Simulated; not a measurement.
# Calculated records

```
Is KF (Carobbiite, Fm-3m) stable when the ions move?
1.0
     0.00000    2.58103    2.58103
     2.58103    0.00000    2.58103
     2.58103    2.58103    0.00000
K F
1 1
Direct
  0.00000 0.00000 0.00000
  0.50000 0.50000 0.50000
# method: DFT LDA, scalar-relativistic, plane waves, PAW; PAW set soft_1
# program: unnamed code
# settings of one run: cutoff 420 eV, 6×6×6 k-mesh, fixed occupations, search for lower states off, temperatures (100, 300, 600) K, max frames 96, frequency error target 3 cm⁻¹ or %, atoms in the supercell 16, 2×2×2 supercell, PAW set soft 1
# cost: 5 runs, 3.7 min in all on 8 threads of Arm Neoverse V1, shared host (the runs of this entry)
# notes: The program’s warnings: phonon interpolation lacks dipole term. The pressure column includes 0.0013 GPa of the lattice at rest on the supercell’s coarser k-mesh; in the Gaussian the ions’ motion adds +1.76 GPa at 600 K, from the supercell’s own modes alone. The cell is held fixed, the 16-atom supercell samples only its own wavevectors, and LO–TO splitting and linewidths are not included; the verdicts are statistical.
# 100 K: stable; softest mode 85.3 cm⁻¹ (harmonic 87.1); pressure 0.547 GPa
# 300 K: stable; softest mode 83.9 cm⁻¹ (harmonic 87.1); pressure 1.01 GPa
# 600 K: stable; softest mode 82 cm⁻¹ (harmonic 87.1); pressure 1.76 GPa
```

[Logs are printed without paths, hosts, clocks, repeated set-up lines and the standing remarks that a program may print on its own settings, such as how far it seeks lower states.]

[Hosts, paths, dates, database ids (printed as entryN), source tags and the programs' standing remarks are cut or masked in the printed files.]

[A step with changed settings may run another functional than the one named; its input shows which.]

[Pressures of single members of a volume series are the stress at the run's cutoff; with an incomplete basis they can lie off −dE/dV of the same runs, and they are not shown converged.]
